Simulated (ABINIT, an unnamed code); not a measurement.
## A GW chain in ABINIT: AlBiO3 (R3c)

Aim: the G0W0 gap of AlBiO3 (R3c) on LDA, step by step.

Method: LDA and many-body steps on it, plane waves, in ABINIT 10.8.3.

Most raw output is cut from this account.

### 1. The starting structure

The structure is trigonal, space group R3c (No. 161). Conventional cell: a = 5.415 Å, b = 5.415 Å, c = 13.429 Å, α = 90.00°, β = 90.00°, γ = 120.00°. Nearest to Al lie 6 O at 1.90 to 2.00 Å. Nearest to Bi lie 6 O at 2.35 to 2.48 Å. Nearest to O lie 2 Al at 1.90 to 2.00 Å and 2 Bi at 2.35 to 2.48 Å. Farther neighbours and most contacts between anions are not listed.

The cell and positions are those that the Materials Project relaxed with its own functionals (PBE, PBE+U or r2SCAN), kept fixed. Spin-orbit coupling is left out unless a step names it.

### 2. Ground state

This step: ABINIT 10.8.3; DFT, LDA, plane waves, norm-conserving pseudopotentials.

The ground-state density comes first.

run.abi

```
acell 3*1.0 Angstrom
rprim 
  2.707567034593 1.563214556293 4.476274562592
  -2.707567034593 1.563214556293 4.476274562592
  0.000000000000 -3.126429112520 4.476274562616
ntypat 3
znucl 13 83 8
natom 10
typat 1 1 2 2 3 3 3 3 3 3
xred 
  0.278610000000 0.278610000000 0.278610000000
  0.778610000000 0.778610000000 0.778610000000
  0.005585000000 0.005585000000 0.005585000000
  0.505585000000 0.505585000000 0.505585000000
  0.549875000000 0.084381000000 0.985051000000
  0.049875000000 0.485051000000 0.584381000000
  0.985051000000 0.549875000000 0.084381000000
  0.485051000000 0.584381000000 0.049875000000
  0.584381000000 0.049875000000 0.485051000000
  0.084381000000 0.985051000000 0.549875000000
pp_dirpath "pseudos"
pseudos "Al.upf, Bi.upf, O.upf"
ecut 42
ngkpt 6 6 6
nshiftk 1
shiftk 0 0 0
kptopt 1
chksymbreak 0
nband 53
occopt 1
tolvrs 1e-10
nstep 60
prtwf 0
optforces 0
optstress 0
indata_prefix "in"
outdata_prefix "out"
tmpdata_prefix "tmp"
```

Run with:

```sh
$ OMP_NUM_THREADS=1 mpirun -n 4 abinit run.abi > log
```

It took 3.8 min on 4 MPI ranks of Arm Neoverse V1, shared host; peak memory 0.73 GiB; 15 min of CPU time.

This step gave:

```
total energy               : -15471.2363 eV
gap                        : 2.829 eV
k of the valence top       : 0.5, 0.5, 0.1667
k of the conduction bottom : 0.5, 0.5, 0
least direct gap           : 2.979 eV
```

The gap is indirect, with the least direct gap 0.15 eV higher.

### 3. Bands along the symmetry lines

The cheap functional maps the bands first; the places of the edges decide which points the dearer methods must see.

Changes to run.abi since step 2:

```diff
@@ -23,14 +23,45 @@
 ecut 42
-ngkpt 6 6 6
-nshiftk 1
-shiftk 0 0 0
-kptopt 1
-chksymbreak 0
-nband 53
-occopt 1
-tolvrs 1e-10
-nstep 60
+iscf -2
+irdden 1
+kptopt 0
+nkpt 31
+kpt 
+  0.00000000 0.00000000 0.00000000
+  0.12500000 0.12500000 0.12500000
+  0.25000000 0.25000000 0.25000000
+  0.37500000 0.37500000 0.37500000
+  0.50000000 0.50000000 0.50000000
+  0.56300731 0.43699269 0.50000000
+  0.62601461 0.37398539 0.50000000
+  0.68902192 0.31097808 0.50000000
+  0.75202923 0.24797077 0.50000000
+  0.50000000 -0.24797077 0.24797077
+  0.50000000 -0.18597808 0.18597808
+  0.50000000 -0.12398539 0.12398539
+  0.50000000 -0.06199269 0.06199269
+  0.50000000 0.00000000 0.00000000
+  0.37500000 0.00000000 0.00000000
+  0.25000000 0.00000000 0.00000000
+  0.12500000 0.00000000 0.00000000
+  0.00000000 0.00000000 0.00000000
+  0.09349635 -0.09349635 0.00000000
+  0.18699269 -0.18699269 0.00000000
+  0.28048904 -0.28048904 0.00000000
+  0.37398539 -0.37398539 -0.00000000
+  0.62601461 0.00000000 0.37398539
+  0.59451096 0.00000000 0.40548904
+  0.56300730 0.00000000 0.43699269
+  0.53150365 0.00000000 0.46849635
+  0.50000000 0.00000000 0.50000000
+  0.37500000 0.00000000 0.37500000
+  0.25000000 0.00000000 0.25000000
+  0.12500000 0.00000000 0.12500000
+  0.00000000 0.00000000 0.00000000
+istwfk *1
+nband 51
+nbdbuf 2
+tolwfr 1e-08
+nstep 40
 prtwf 0
-optforces 0
-optstress 0
+prtvol 0
 indata_prefix "in"
```

Wall time 1.7 min (4 MPI ranks); peak memory 0.6 GiB.

This step gave:

```
gap                        : 2.861 eV
k of the valence top       : 0.25, 0, 0.25
k of the conduction bottom : 0.5, 0, 0.5
least direct gap           : 2.979 eV
```

The gap is 2.861 eV, +0.032 eV from the run before at this level.

The electronic bands at the labelled points (eV, zero at the top of the highest filled band):

```csv
point,band 41,band 42,band 43,band 44,band 45,band 46,band 47,band 48
Γ,-0.93,-0.39,-0.39,-0.24,6.02,6.02,6.26,6.40
halfway,-0.69,-0.66,-0.66,-0.23,4.96,4.96,5.81,5.81
T,-1.00,-1.00,-0.18,-0.18,3.41,3.41,5.86,5.86
halfway,-1.13,-1.13,-0.10,-0.10,3.73,3.73,5.14,5.14
H2,-1.13,-1.13,-0.35,-0.35,3.84,3.84,5.13,5.13
jump to H0,-1.13,-1.13,-0.35,-0.35,3.84,3.84,5.13,5.13
halfway,-0.96,-0.96,-0.50,-0.50,3.78,3.78,5.18,5.18
L,-0.96,-0.96,-0.47,-0.47,3.61,3.61,5.56,5.56
halfway,-1.00,-0.55,-0.54,-0.07,4.76,5.01,5.89,6.00
Γ,-0.93,-0.39,-0.39,-0.24,6.02,6.02,6.26,6.40
halfway,-1.08,-0.69,-0.58,-0.09,4.47,4.91,5.40,5.79
S0,-1.11,-0.74,-0.59,-0.37,3.35,4.33,4.90,5.18
jump to S2,-1.11,-0.74,-0.59,-0.37,3.35,4.33,4.90,5.18
halfway,-1.12,-0.80,-0.69,-0.17,2.99,4.67,4.70,5.19
F,-1.14,-0.88,-0.72,-0.12,2.86,4.57,4.87,5.17
halfway,-1.07,-0.77,-0.72,0.00,4.37,5.40,5.53,5.78
Γ,-0.93,-0.39,-0.39,-0.24,6.02,6.02,6.26,6.40
```

### 4. Empty states on the mesh, 2×2×2 mesh, 250 bands

The sums over transitions need many empty states on a uniform mesh; this step solves for them.

run.abi

```
acell 3*1.0 Angstrom
rprim 
  2.707567034593 1.563214556293 4.476274562592
  -2.707567034593 1.563214556293 4.476274562592
  0.000000000000 -3.126429112520 4.476274562616
ntypat 3
znucl 13 83 8
natom 10
typat 1 1 2 2 3 3 3 3 3 3
xred 
  0.278610000000 0.278610000000 0.278610000000
  0.778610000000 0.778610000000 0.778610000000
  0.005585000000 0.005585000000 0.005585000000
  0.505585000000 0.505585000000 0.505585000000
  0.549875000000 0.084381000000 0.985051000000
  0.049875000000 0.485051000000 0.584381000000
  0.985051000000 0.549875000000 0.084381000000
  0.485051000000 0.584381000000 0.049875000000
  0.584381000000 0.049875000000 0.485051000000
  0.084381000000 0.985051000000 0.549875000000
pp_dirpath "pseudos"
pseudos "Al.upf, Bi.upf, O.upf"
ecut 42
ngkpt 2 2 2
nshiftk 1
shiftk 0 0 0
kptopt 1
chksymbreak 0
iscf -2
irdden 1
istwfk *1
nband 250
nbdbuf 22
tolwfr 1e-09
nstep 60
prtvol 0
indata_prefix "in"
outdata_prefix "out"
tmpdata_prefix "tmp"
```

Run time: 2.3 min. Hardware: 4 MPI ranks; peak memory 0.53 GiB; 9.2 min of CPU time.

This step gave:

| Item | Value |
| --- | --- |
| gap | 2.979 eV |
| k of the valence top | 0.5, 0.5, 0 |
| k of the conduction bottom | 0.5, 0.5, 0 |
| least direct gap | 2.979 eV |
| k points computed | 4 |
| lowest point of the top converged band, above the valence top | 69.3371 eV |

On this mesh the gap is 2.979 eV. The earlier step found 2.829 eV, so this mesh misses an edge.

### 5. Screening, 2×2×2 mesh, 228 bands, screening to 176.9 eV

The RPA dielectric matrix is built and inverted for each q.

This step: RPA screening on LDA, plane waves, norm-conserving pseudopotentials.

Changes to run.abi since step 4:

```diff
@@ -28,10 +28,11 @@
 chksymbreak 0
-iscf -2
-irdden 1
 istwfk *1
-nband 250
-nbdbuf 22
-tolwfr 1e-09
-nstep 60
-prtvol 0
+occopt 1
+irdwfk 1
+optdriver 3
+nband 228
+ecuteps 6.5
+inclvkb 2
+awtr 1
+symchi 1
 indata_prefix "in"
```

It took 3.4 min on 4 MPI ranks; peak memory 3.4 GiB; 14 min of CPU time.

Numbers from this step:

```yaml
eps_infinity_with_local_fields_on_this_mesh_along_the_program_s_q_direction: 7.579
the_same_without_local_fields: 8.500
plasma_frequency: 32.67 eV
plane_waves_in_the_screening_matrix: 609
```

Local fields lower ε∞ by 11 %. On a Γ-centred mesh this coarse the value itself is usually too large, while a short band sum pulls it down.

### 6. Self-energy, 2×2×2 mesh, 228 bands, screening to 176.9 eV

The self-energy is evaluated for the states that the input lists, and the levels follow from it, in one-shot runs by the linearised quasiparticle equation.

This step: G0W0 on LDA, plane waves, norm-conserving pseudopotentials.

Changes to run.abi since step 5:

```diff
@@ -31,8 +31,17 @@
 irdwfk 1
-optdriver 3
+optdriver 4
 nband 228
+gwcalctyp 0
+ecutsigx 42
+symsigma 1
+nkptgw 2
+kptgw 
+  0.5000000000 0.5000000000 0.0000000000
+  0.0000000000 0.0000000000 0.0000000000
+bdgw 
+  43 46
+  42 46
 ecuteps 6.5
-inclvkb 2
-awtr 1
-symchi 1
+irdscr 1
+ppmodel 1
 indata_prefix "in"
```

Wall time 52 s (4 MPI ranks); peak memory 2.5 GiB; 3.5 min of CPU time.

This step gave:

* G0W0 gap on the points computed: 3.909 eV
* starting gap on the mesh: 2.979 eV
* k of the valence top: 0.5, 0.5, 0
* k of the conduction bottom: 0.5, 0.5, 0
* Z at the valence top: 0.794
* Z at the conduction bottom: 0.834
* least direct G0W0 gap on the computed points: 3.909 eV

The gap on the mesh goes from 2.98 eV to 3.91 eV, a correction of +0.93 eV. The start differs from the 2.83 eV found before because the two sample other k points.

Limits: finite bands, cutoff and mesh; no spin-orbit coupling; coarse k mesh. v1 is the top filled band, c1 the lowest empty one. Levels before and after the correction, in eV, zero at the valence-band top of each column:

```csv
,conduction bottom,valence top
Kohn-Sham,2.98,0.00
G0W0,3.91,0.00
```

```csv
,level,energy (eV)
Kohn-Sham,(0.5 0.5 0) v2,-0.602
Kohn-Sham,(0.5 0.5 0) v1,0.000
Kohn-Sham,(0.5 0.5 0) c1,2.979
Kohn-Sham,(0.5 0.5 0) c2,4.689
G0W0,(0.5 0.5 0) v2,-0.700
G0W0,(0.5 0.5 0) v1,0.000
G0W0,(0.5 0.5 0) c1,3.909
G0W0,(0.5 0.5 0) c2,5.810
```

### 7. Where the time went

Times are wall times on 4 MPI ranks of Arm Neoverse V1, shared host, good to a factor of about two.

```csv
step,time,share,memory (GiB)
ground state,3.8 min,31 %,0.73
bands along the symmetry lines,1.7 min,14 %,0.6
empty states on the mesh,2.3 min,19 %,0.53
screening,3.4 min,28 %,3.4
self-energy,52 s,7 %,2.5
```

### 8. Results

| Property | Result |
| --- | --- |
| LDA gap | 2.83 eV, indirect |
| G0W0 gap on the mesh | 3.91 eV |
| G0W0 gap over the zone (rigid shift) | 3.76 eV |
| GW settings | 2×2×2 mesh, 228 bands, screening to 176.9 eV, Godby-Needs plasmon pole |
| known limits | not at the basis limit; no spin-orbit coupling; coarse k mesh |

In words: G0W0 moves the gap on the mesh from 2.98 eV to 3.91 eV (+0.93 eV), with Z of 0.79 and 0.83 at the edges. The mesh misses the band edges by 0.15 eV in all; a rigid shift gives 3.76 eV for the zone. Local fields lower the RPA ε∞ on this mesh from 8.50 to 7.58; a Γ-centred mesh this coarse tends to raise both, most where the direct gap is narrow, while a short band sum lowers them. Only 2 of the mesh's irreducible points were corrected, so a valley elsewhere could overtake. Bands and cutoff are finite, so the gap is not at the basis limit. The miss can reach some tenths of an eV and take either sign; the mesh is an error of its own. In the G0W0 run levels were corrected at 2 k points alone, so a gap called «on the mesh» is the least over those, and an edge elsewhere would be missed. A denser mesh or path gives a starting gap of 2.83 eV: the GW mesh misses a band edge, so its gaps are not the fundamental one. The 2×2×2 mesh is coarse for this cell, which bears on the long-range parts of exchange and screening. Where an edge is built on 6p states of lead, bismuth or thallium, scalar-relativistic gaps usually stand too wide, by a few tenths to over one eV. The many-body steps are scalar-relativistic: spin-orbit coupling is not in them.

[Paths, hosts, dates, memory and timing lines, banners, echoed tables and standing remarks are left out of the program output.]

[Logs are printed without paths, hosts, clocks, repeated set-up lines and the standing remarks that a program may print on its own settings, such as how far it seeks lower states.]

[Runs of the session that timed out or met a known fault of the program may be left out.]

[Hosts, paths, dates, database ids (printed as entryN), source tags and the programs' standing remarks are cut or masked in the printed files.]

[G0W0 gaps are taken among the corrected bands and points alone; a level outside them can change the order at an edge.]

[Where the unnamed code stands beside ABINIT at settings called matched, ABINIT's density can come from a denser mesh and the files from another edition; pairs whose starting gaps differed by over 0.03 eV were left out, so agreement reads better than it is.]
